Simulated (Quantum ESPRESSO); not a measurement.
# Bands by layer and vacuum level of monolayer T-TiTe2, part 3 of 7

How far below the vacuum do the levels of monolayer T-TiTe2 lie, and where along the normal do they sit? Spin–orbit coupling is left out of the bands unless a step names it.

What experiments report for this system:
- Band energy, conduction band minimum at M against Fermi level: -0.08 eV (ARPES, 21.2 eV photons; MBE-grown single layer, measured above the CDW transition; Relative to Fermi level, so depends on doping and substrate charge transfer; telluride end of the alloy series). “Controlling the Charge Density Wave Transition in Single-Layer TiTe2xSe2(1–x) Alloys by Band Gap Engineering”, 2023, pmc:10786161.

Quantum ESPRESSO 7.5; DFT, PBEsol, plane waves, ultrasoft GBRV pseudopotentials, scalar-relativistic.

So far. Step 2 (The crystal that the slab is cut from: self-consistent …): The run ends at a pressure of -2.23 GPa, with forces up to 0.10 eV/Å.

## (4) Projected DOS and spectra

projwfc.x splits the states by atom and shell, which the spectra need, since each shell has its own cross section.

Input file projwfc.in:

```
&projwfc
  prefix = 'pes'
  outdir = './tmp'
  filpdos = 'pes'
  ngauss = 0
  degauss = 0.00735
  DeltaE = 0.05
  Emin = -22.13
  Emax = 19.87
/
```

On the command line:

```
OMP_NUM_THREADS=1 mpirun -n 4 projwfc.x -nk 4 -in projwfc.in > projwfc.out
```

Output:

```text
[banner, memory and clock lines left out]
Program PROJWFC v.7.5 starts

          URL

     ./tmp/pes.save/

     IMPORTANT: XC functional enforced from input :
     Exchange-correlation= PBESOL
                           (   1   4  10   8   0   0   0)
     Any further DFT definition will be discarded
     Please, verify this is what you really want

     G-vector sticks info

     Check: negative core charge=   -0.000001

     negative rho (up, down):  1.071E-03 0.000E+00

     Gaussian broadening (read from input): ngauss,degauss=   0    0.007350

     Calling projwave ....

  Problem Sizes
  natomwfc =           18
  nbnd     =           24
  nkstot   =          100
  npwx     =         2348
  nkb      =           44

     Atomic states used for projection
     (read from pseudopotential files):

     state #   1: atom   1 (Te ), wfc  1 (l=0 m= 1)
     state #   2: atom   1 (Te ), wfc  2 (l=1 m= 1)
     state #   3: atom   1 (Te ), wfc  2 (l=1 m= 2)
     state #   4: atom   1 (Te ), wfc  2 (l=1 m= 3)
     state #   5: atom   2 (Te ), wfc  1 (l=0 m= 1)
     state #   6: atom   2 (Te ), wfc  2 (l=1 m= 1)
     state #   7: atom   2 (Te ), wfc  2 (l=1 m= 2)
     state #   8: atom   2 (Te ), wfc  2 (l=1 m= 3)
     state #   9: atom   3 (Ti ), wfc  1 (l=0 m= 1)
     state #  10: atom   3 (Ti ), wfc  2 (l=1 m= 1)
     state #  11: atom   3 (Ti ), wfc  2 (l=1 m= 2)
     state #  12: atom   3 (Ti ), wfc  2 (l=1 m= 3)
     state #  13: atom   3 (Ti ), wfc  3 (l=0 m= 1)
     state #  14: atom   3 (Ti ), wfc  4 (l=2 m= 1)
     state #  15: atom   3 (Ti ), wfc  4 (l=2 m= 2)
     state #  16: atom   3 (Ti ), wfc  4 (l=2 m= 3)
     state #  17: atom   3 (Ti ), wfc  4 (l=2 m= 4)
     state #  18: atom   3 (Ti ), wfc  4 (l=2 m= 5)

 k =   0.0000000000  0.0000000000  0.0000000000
==== e(   1) =   -49.40535 eV ====
     psi = 0.983*[#   9]+0.006*[#   2]+0.006*[#   6]+0.002*[#   1]+0.002*[#   5]

    |psi|^2 = 1.000
==== e(   2) =   -25.76204 eV ====
     psi = 0.499*[#  11]+0.499*[#  12]
    |psi|^2 = 0.999
==== e(   3) =   -25.76204 eV ====
     psi = 0.499*[#  11]+0.499*[#  12]
    |psi|^2 = 0.999
==== e(   4) =   -25.72253 eV ====
     psi = 0.992*[#  10]+0.002*[#   1]+0.002*[#   5]+0.002*[#   2]+0.002*[#   6]

    |psi|^2 = 0.999
==== e(   5) =    -4.60138 eV ====
     psi = 0.359*[#   1]+0.359*[#   5]+0.277*[#  13]+0.003*[#   9]
    |psi|^2 = 1.000
==== e(   6) =    -3.09511 eV ====
     psi = 0.491*[#   1]+0.491*[#   5]+0.005*[#  10]+0.004*[#   2]+0.004*[#   6]

    |psi|^2 = 0.996
==== e(   7) =     2.57798 eV ====
     psi = 0.403*[#   2]+0.403*[#   6]+0.099*[#  13]+0.052*[#  14]+0.015*[#   1]
          +0.015*[#   5]+0.010*[#   9]
    |psi|^2 = 0.996
==== e(   8) =     6.16898 eV ====
     psi = 0.192*[#  17]+0.192*[#  18]+0.113*[#   3]+0.113*[#   4]+0.113*[#   7]
          +0.113*[#   8]+0.072*[#  15]+0.072*[#  16]
    |psi|^2 = 0.980
==== e(   9) =     6.16898 eV ====
     psi = 0.192*[#  17]+0.192*[#  18]+0.113*[#   3]+0.113*[#   4]+0.113*[#   7]
          +0.113*[#   8]+0.072*[#  15]+0.072*[#  16]
    |psi|^2 = 0.980
==== e(  10) =     8.17342 eV ====
     psi = 0.865*[#  14]+0.028*[#   2]+0.028*[#   6]
    |psi|^2 = 0.923
==== e(  11) =     8.23935 eV ====
     psi = 0.328*[#  15]+0.328*[#  16]+0.146*[#  17]+0.146*[#  18]
    |psi|^2 = 0.950
==== e(  12) =     8.23935 eV ====
     psi = 0.328*[#  15]+0.328*[#  16]+0.146*[#  17]+0.146*[#  18]
    |psi|^2 = 0.950
==== e(  13) =     8.41183 eV ====
     psi = 0.490*[#   2]+0.490*[#   6]+0.005*[#   1]+0.005*[#   5]+0.003*[#  10]

    |psi|^2 = 0.992
==== e(  14) =     8.90701 eV ====
     psi = 0.246*[#   3]+0.246*[#   4]+0.246*[#   7]+0.246*[#   8]
    |psi|^2 = 0.986
==== e(  15) =     8.90701 eV ====
     psi = 0.246*[#   3]+0.246*[#   4]+0.246*[#   7]+0.246*[#   8]
    |psi|^2 = 0.986
==== e(  16) =    10.89279 eV ====
     psi = 0.139*[#  17]+0.139*[#  18]+0.135*[#   3]+0.135*[#   4]+0.135*[#   7]
          +0.135*[#   8]+0.075*[#  15]+0.075*[#  16]
    |psi|^2 = 0.968
[...]
psi = 0.139*[#  17]+0.139*[#  18]+0.135*[#   3]+0.135*[#   4]+0.135*[#   7]
          +0.135*[#   8]+0.075*[#  15]+0.075*[#  16]
[...]
psi = 0.002*[#   1]+0.002*[#   5]
[...]
psi = 0.542*[#  13]+0.109*[#   1]+0.109*[#   5]+0.054*[#   2]+0.054*[#   6]
          +0.006*[#  14]+0.002*[#   9]
[...]
psi = 0.002*[#   3]+0.002*[#   4]+0.002*[#   7]+0.002*[#   8]
[...]
psi = 0.002*[#   3]+0.002*[#   4]+0.002*[#   7]+0.002*[#   8]
[...]
psi = 0.067*[#  14]
[...]
psi = 0.021*[#  15]+0.021*[#  16]+0.001*[#   3]+0.001*[#   4]+0.001*[#   7]
          +0.001*[#   8]+0.001*[#  17]+0.001*[#  18]
[...]
psi = 0.021*[#  15]+0.021*[#  16]+0.001*[#   3]+0.001*[#   4]+0.001*[#   7]
          +0.001*[#   8]+0.001*[#  17]+0.001*[#  18]
[...]
k =   0.0000000000  0.0000000000  0.0968759618
[...]
psi = 0.983*[#   9]+0.007*[#   2]+0.007*[#   6]+0.001*[#   1]+0.001*[#   5]

[...]
psi = 0.499*[#  11]+0.499*[#  12]
[...]
psi = 0.499*[#  11]+0.499*[#  12]
[...]
psi = 0.992*[#  10]+0.002*[#   1]+0.002*[#   5]+0.002*[#   2]+0.002*[#   6]

[...]
psi = 0.362*[#   1]+0.362*[#   5]+0.263*[#  13]+0.004*[#   2]+0.004*[#   6]
          +0.004*[#   9]
[...]
psi = 0.478*[#   1]+0.478*[#   5]+0.013*[#  13]+0.011*[#   2]+0.011*[#   6]
          +0.005*[#  10]
[...]
+0.026*[#   5]+0.009*[#   9]
[...]
+0.111*[#   8]+0.074*[#  15]+0.074*[#  16]
[...]
+0.111*[#   8]+0.074*[#  15]+0.074*[#  16]
[...]
+0.005*[#  13]+0.002*[#  10]
[...]
psi = 0.326*[#  15]+0.326*[#  16]+0.146*[#  17]+0.146*[#  18]
[...]
psi = 0.326*[#  15]+0.326*[#  16]+0.146*[#  17]+0.146*[#  18]
[...]
+0.015*[#   5]+0.001*[#   9]
[...]
+0.002*[#  18]
[...]
+0.002*[#  18]
[...]
+0.135*[#  18]+0.076*[#  15]+0.076*[#  16]
[...]
+0.135*[#  18]+0.076*[#  15]+0.076*[#  16]
[...]
psi = 0.002*[#   1]+0.002*[#   5]+0.002*[#  13]
[...]
+0.003*[#   9]
[...]
+0.001*[#  18]
[...]
+0.001*[#  18]
[...]
psi = 0.010*[#  15]+0.010*[#  16]
[...]
k =   0.0000000000  0.0962250449  0.1937519237
[...]
psi = 0.498*[#  11]+0.498*[#  12]
[...]
psi = 0.499*[#  11]+0.499*[#  12]
[...]
+0.045*[#  16]+0.016*[#   1]+0.016*[#   5]+0.012*[#  13]
[...]
+0.011*[#   1]+0.011*[#   5]+0.001*[#   2]+0.001*[#   6]
[...]
+0.015*[#   2]+0.015*[#   6]+0.014*[#   1]+0.014*[#   5]
[...]
+0.018*[#  18]+0.005*[#  13]+0.003*[#   1]+0.003*[#   5]
[...]
+0.005*[#  13]+0.003*[#  14]+0.002*[#   2]+0.002*[#   6]
[...]
+0.003*[#  15]+0.003*[#  16]+0.001*[#   1]+0.001*[#   5]
[...]
k =   0.0000000000  0.0962250449 -0.2906278855
[...]
psi = 0.992*[#  10]+0.002*[#   1]+0.002*[#   5]
[...]
+0.003*[#   3]+0.003*[#   4]+0.003*[#   7]+0.003*[#   8]
[...]
+0.012*[#   1]+0.012*[#   5]+0.011*[#   2]+0.011*[#   6]
[...]
+0.014*[#  18]+0.011*[#  13]+0.006*[#   1]+0.006*[#   5]
[...]
k =   0.0000000000  0.1924500897  0.0000000000
[...]
k =   0.0000000000  0.1924500897  0.0968759618
[...]
psi = 0.014*[#  14]+0.002*[#  15]+0.002*[#  16]
[...]
k =   0.0000000000  0.1924500897  0.1937519237
[...]
psi = 0.981*[#   9]+0.007*[#   2]+0.007*[#   6]
[...]
psi = 0.992*[#  10]+0.002*[#   1]+0.002*[#   5]
[...]
k =   0.0000000000  0.1924500897 -0.2906278855
[...]
psi = 0.981*[#   9]+0.007*[#   2]+0.007*[#   6]
[...]
psi = 0.992*[#  10]+0.002*[#   1]+0.002*[#   5]
[...]
k =   0.0000000000  0.2886751346  0.0000000000
[...]
psi = 0.496*[#  11]+0.496*[#  12]+0.002*[#   2]+0.002*[#   6]
[...]
k =   0.0000000000  0.2886751346  0.0968759618
[...]
psi = 0.496*[#  11]+0.496*[#  12]+0.002*[#   2]+0.002*[#   6]
[...]
psi = 0.991*[#  10]+0.001*[#   1]
[...]
psi = 0.002*[#  17]+0.002*[#  18]+0.002*[#  13]+0.002*[#  14]
[...]
k =   0.0000000000  0.2886751346  0.1937519237
[...]
psi = 0.496*[#  11]+0.496*[#  12]+0.002*[#   2]+0.002*[#   6]
[...]
psi = 0.498*[#  11]+0.498*[#  12]
[...]
psi = 0.001*[#   3]+0.001*[#   4]+0.001*[#   7]+0.001*[#   8]
[...]
k =   0.0000000000  0.2886751346 -0.2906278855
[...]
psi = 0.496*[#  11]+0.496*[#  12]+0.002*[#   2]+0.002*[#   6]
[...]
psi = 0.498*[#  11]+0.498*[#  12]
[...]
k =   0.0000000000  0.3849001795  0.0000000000
[...]
psi = 0.498*[#  11]+0.498*[#  12]
[...]
k =   0.0000000000  0.3849001795  0.0968759618
[...]
psi = 0.498*[#  11]+0.498*[#  12]
[...]
psi = 0.002*[#  14]+0.002*[#  15]+0.002*[#  16]
[...]
k =   0.0000000000  0.3849001795  0.1937519237
[...]
psi = 0.498*[#  11]+0.498*[#  12]
[...]
psi = 0.002*[#   3]+0.002*[#   4]+0.002*[#   7]+0.002*[#   8]
[...]
k =   0.0000000000  0.3849001795 -0.2906278855
[...]
psi = 0.498*[#  11]+0.498*[#  12]
[...]
+0.008*[#   3]+0.
[... cut ...]
[...]
k =   0.0000000000  0.4811252243 -0.0968759618
[...]
+0.016*[#   8]+0.011*[#  14]+0.008*[#   1]+0.008*[#   5]
[...]
+0.002*[#   7]+0.002*[#   8]
[...]
+0.003*[#  16]+0.002*[#  14]
[...]
+0.002*[#  13]
[...]
k =   0.0000000000  0.4811252243 -0.1937519237
[...]
+0.001*[#   2]+0.001*[#   6]
[...]
+0.001*[#   5]
[...]
+0.001*[#   8]
[...]
+0.002*[#  18]
[...]
+0.001*[#  14]
[...]
+0.150*[#   8]+0.016*[#  17]+0.016*[#  18]
[...]
+0.002*[#  10]
[...]
+0.003*[#   8]+0.002*[#   1]+0.002*[#   5]+0.002*[#  13]
[...]
+0.012*[#   4]+0.012*[#   7]+0.012*[#   8]
[...]
+0.007*[#   7]+0.007*[#   8]
[...]
+0.019*[#   7]+0.019*[#   8]+0.010*[#   1]+0.010*[#   5]
[...]
+0.103*[#   8]+0.006*[#  17]+0.006*[#  18]
[...]
+0.003*[#  18]+0.001*[#  14]
[...]
+0.007*[#   8]+0.004*[#  14]
[...]
+0.002*[#  13]
[...]
+0.003*[#  16]+0.002*[#  17]+0.002*[#  18]
[...]
+0.002*[#   8]
[...]
k =  -0.0833333333  0.2405626122 -0.0968759618
[...]
+0.001*[#   7]+0.001*[#   8]
[...]
psi = 0.497*[#  11]+0.497*[#  12]+0.001*[#   2]+0.001*[#   6]
[...]
psi = 0.498*[#  11]+0.498*[#  12]
[...]
psi = 0.991*[#  10]+0.001*[#   1]+0.001*[#   5]
[...]
+0.005*[#   8]+0.004*[#  10]+0.002*[#  17]+0.002*[#  18]
[...]
+0.024*[#   6]+0.021*[#  14]+0.002*[#   9]
[...]
+0.002*[#   1]+0.002*[#   5]
    |psi|^2 = 0.979
==== e(  11) =     7.05967 eV ====
     psi = 0.152*[#  15]+0.152*[#  16]+0.111*[#   3]+0.111*[#   4]+0.111*[#   7]
          +0.111*[#   8]+0.056*[#  14]+0.050*[#   2]+0.050*[#   6]+0.020*[#  17]
          +0.020*[#  18]+0.005*[#   1]+0.005*[#   5]+0.003*[#  13]
    |psi|^2 = 0.961
==== e(  12) =     7.55139 eV ====
     psi = 0.242*[#   2]+0.242*[#   6]+0.091*[#  14]+0.064*[#   3]+0.064*[#   4]
          +0.064*[#   7]+0.064*[#   8]+0.045*[#  17]+0.045*[#  18]+0.017*[#  15]
          +0.017*[#  16]+0.006*[#   1]+0.006*[#   5]+0.003*[#  10]
    |psi|^2 = 0.971
==== e(  13) =     8.17900 eV ====
     psi = 0.294*[#  14]+0.173*[#  17]+0.173*[#  18]+0.092*[#  15]+0.092*[#  16]
          +0.025*[#   2]+0.025*[#   6]+0.013*[#   3]+0.013*[#   4]+0.013*[#   7]
          +0.013*[#   8]+0.002*[#   1]+0.002*[#   5]+0.002*[#  13]
    |psi|^2 = 0.933
==== e(  14) =     9.09560 eV ====
     psi = 0.220*[#  17]+0.220*[#  18]+0.121*[#  14]+0.068*[#  15]+0.068*[#  16]
          +0.059*[#   3]+0.059*[#   4]+0.059*[#   7]+0.059*[#   8]+0.009*[#  13]
          +0.007*[#   2]+0.007*[#   6]+0.007*[#   1]+0.007*[#   5]
    |psi|^2 = 0.969
==== e(  15) =     9.34916 eV ====
     psi = 0.251*[#  14]+0.094*[#  15]+0.094*[#  16]+0.077*[#  17]+0.077*[#  18]
          +0.066*[#   3]+0.066*[#   4]+0.066*[#   7]+0.066*[#   8]+0.056*[#   2]
          +0.056*[#   6]+0.002*[#   1]+0.002*[#   5]
    |psi|^2 = 0.976
==== e(  16) =    10.28524 eV ====
     psi = 0.166*[#  15]+0.166*[#  16]+0.109*[#  17]+0.109*[#  18]+0.088*[#   3]
          +0.088*[#   4]+0.088*[#   7]+0.088*[#   8]+0.011*[#  14]+0.009*[#   1]
          +0.009*[#   5]+0.006*[#   2]+0.006*[#   6]
    |psi|^2 = 0.944
==== e(  17) =    10.69998 eV ====
     psi = 0.176*[#  15]+0.176*[#  16]+0.079*[#  17]+0.079*[#  18]+0.070*[#   3]
          +0.070*[#   4]+0.070*[#   7]+0.070*[#   8]+0.069*[#   2]+0.069*[#   6]
          +0.016*[#  14]+0.007*[#   1]+0.007*[#   5]
    |psi|^2 = 0.958
==== e(  18) =    13.83710 eV ====
     psi = 0.211*[#  13]+0.023*[#   2]+0.023*[#   6]+0.015*[#   1]+0.015*[#   5]
          +0.012*[#   3]+0.012*[#   4]+0.012*[#   7]+0.012*[#   8]+0.002*[#  15]
          +0.002*[#  16]+0.002*[#   9]+0.001*[#
```

Wall time 1.4 s (4 MPI ranks of AMD EPYC 9R45, shared host); 5 s of CPU time.

This step gave:

| Item | Value |
| --- | --- |
| zero of energy | Fermi level |
| share of occupied states in no projected shell | 0.0166 of the occupied states in the window |
| DOS at the Fermi level | 1.292 states/eV/cell |

The DOS has structure finer than the step of the table below, so its rows give means over 1 eV, whole bins alone (the curve runs from -14.1 to 8.78 eV). Peaks (eV: height): total -10.5: 5.05, -1.7: 5.04, 1.3: 8.13, 7.6: 3.48; Te 5p -4.1: 2.81, -2.3: 2.69, -1.7: 3.09, 1.3: 1.39; Ti 3d -1.7: 1.75, 0.4: 2.54, 1.3: 6.45, 2.3: 1.98; Te 5s -10.5: 4.71; Ti 4s 4.8: 0.328, 5.2: 0.410, 5.5: 0.350, 6.1: 0.286.

* holds the states left over by the projection beside any projected weight of its own. Table of DOS by E, zero at the Fermi level; means over each step; values in states/eV/cell:

| E (eV) | total | Te 5p | Ti 3d | Te 5s | Ti 4s | Ti 4p* |
| --- | --- | --- | --- | --- | --- | --- |
| -13 | 0.00424 | 4.0e-5 | 0 | 0.00307 | 0.00113 | 0 |
| -12 | 0.606 | 0.0284 | 0.00126 | 0.466 | 0.110 | 0.00147 |
| -11 | 2.63 | 0.0958 | 0.0529 | 2.36 | 0.102 | 0.0139 |
| -10 | 0.761 | 0.0122 | 0.0250 | 0.714 | 0.00641 | 0.00342 |
| -9 | 0 | 0 | 0 | 0 | 0 | 0 |
| -8 | 0 | 0 | 0 | 0 | 0 | 0 |
| -7 | 0 | 0 | 0 | 0 | 0 | 0 |
| -6 | 4.3e-5 | 3.4e-5 | 0 | 0 | 4.7e-6 | 0 |
| -5 | 0.797 | 0.627 | 0.0530 | 0.0178 | 0.0916 | 0.00686 |
| -4 | 2.46 | 2.02 | 0.198 | 0.0755 | 0.133 | 0.0318 |
| -3 | 2.11 | 1.64 | 0.285 | 0.0602 | 0.0717 | 0.0530 |
| -2 | 4.03 | 2.70 | 1.15 | 0.0535 | 0.0371 | 0.0970 |
| -1 | 2.07 | 1.50 | 0.453 | 0.0328 | 0.0141 | 0.0693 |
| 0 | 1.73 | 0.436 | 1.15 | 0.0163 | 0.0114 | 0.113 |
| 1 | 4.25 | 0.691 | 3.36 | 0.0190 | 0.0392 | 0.138 |
| 2 | 2.00 | 0.505 | 1.32 | 0.0269 | 0.0332 | 0.112 |
| 3 | 2.52 | 0.933 | 1.36 | 0.0272 | 0.0379 | 0.159 |
| 4 | 0.291 | 0.0427 | 0.0365 | 0.00422 | 0.0682 | 0.140 |
| 5 | 1.32 | 0.145 | 0.0645 | 0.0198 | 0.292 | 0.803 |
| 6 | 2.10 | 0.146 | 0.0824 | 0.0225 | 0.258 | 1.59 |
| 7 | 2.52 | 0.122 | 0.0882 | 0.0251 | 0.200 | 2.09 |
| 8 | 2.82 | 0.103 | 0.0744 | 0.0126 | 0.146 | 2.49 |

Recipe: projected DOS times atomic cross section and asymmetry factor (linear light, 10° from the polarisation), occupied states only, Fermi edge at 20 K, a Lorentzian width of 0.05 eV growing by 0.08 eV per eV of binding energy, and a resolution of 0.1 eV. Curves are cut 10 eV under the photon energy, above any shell that the free atom's threshold puts out of reach, or at the lower edge of the window: 11.2 eV at 21.2 eV, 14.1 eV at 150 eV, 14.1 eV at 1486.7 eV, 14.1 eV at 5414.7 eV and 14.1 eV at 8047.8 eV. Matrix elements of the solid and inelastic losses aren't modelled, nor non-dipole terms, which matter above 3 keV.

Share of each shell in the spectrum's area (%), by photon energy:

| shell | 21.2 eV | 150 eV | 1486.7 eV | 5414.7 eV | 8047.8 eV |
| --- | --- | --- | --- | --- | --- |
| Te 5s | 0.4 | 21.3 | 37.3 | 48.2 | 54.3 |
| Te 5p | 82.0 | 12.3 | 59.5 | 50.5 | 44.5 |
| Ti 4s | 0.2 | 1.5 | 1.5 | 1.2 | 1.2 |
| Ti 3d | 17.3 | 64.5 | 1.6 | 0.1 | 0.0 |

Cross sections used, in Mb an electron:

| shell | 21.2 eV | 150 eV | 1486.7 eV | 5414.7 eV | 8047.8 eV |
| --- | --- | --- | --- | --- | --- |
| Te 5s | 0.034 | 0.027 | 8.4e-4 | 7.4e-5 | 3.3e-5 |
| Te 5p | 1.4 | 0.013 | 6.2e-4 | 3.9e-5 | 1.4e-5 |
| Ti 4s | 0.081 | 0.013 | 2.3e-4 | 1.3e-5 | 4.7e-6 |
| Ti 3d | 2.5 | 0.16 | 9.2e-5 | 4.4e-7 | 7.8e-8 |

At the Fermi level the DOS is 1.29 states/eV a cell, and on the broadened curves Ti 3d holds 69 % of the total there.

[end of part 3 of 7]

[Logs are printed without paths, hosts, clocks, repeated set-up lines and the standing remarks that a program may print on its own settings, such as how far it seeks lower states.]

[Hosts, paths, dates, database ids (printed as entryN), source tags and the programs' standing remarks are cut or masked in the printed files.]

[Maps of the electrostatic potential energy from the unnamed code leave out the sawtooth potential of an applied field or a dipole correction, so their vacuum need not be flat; work functions include it.]
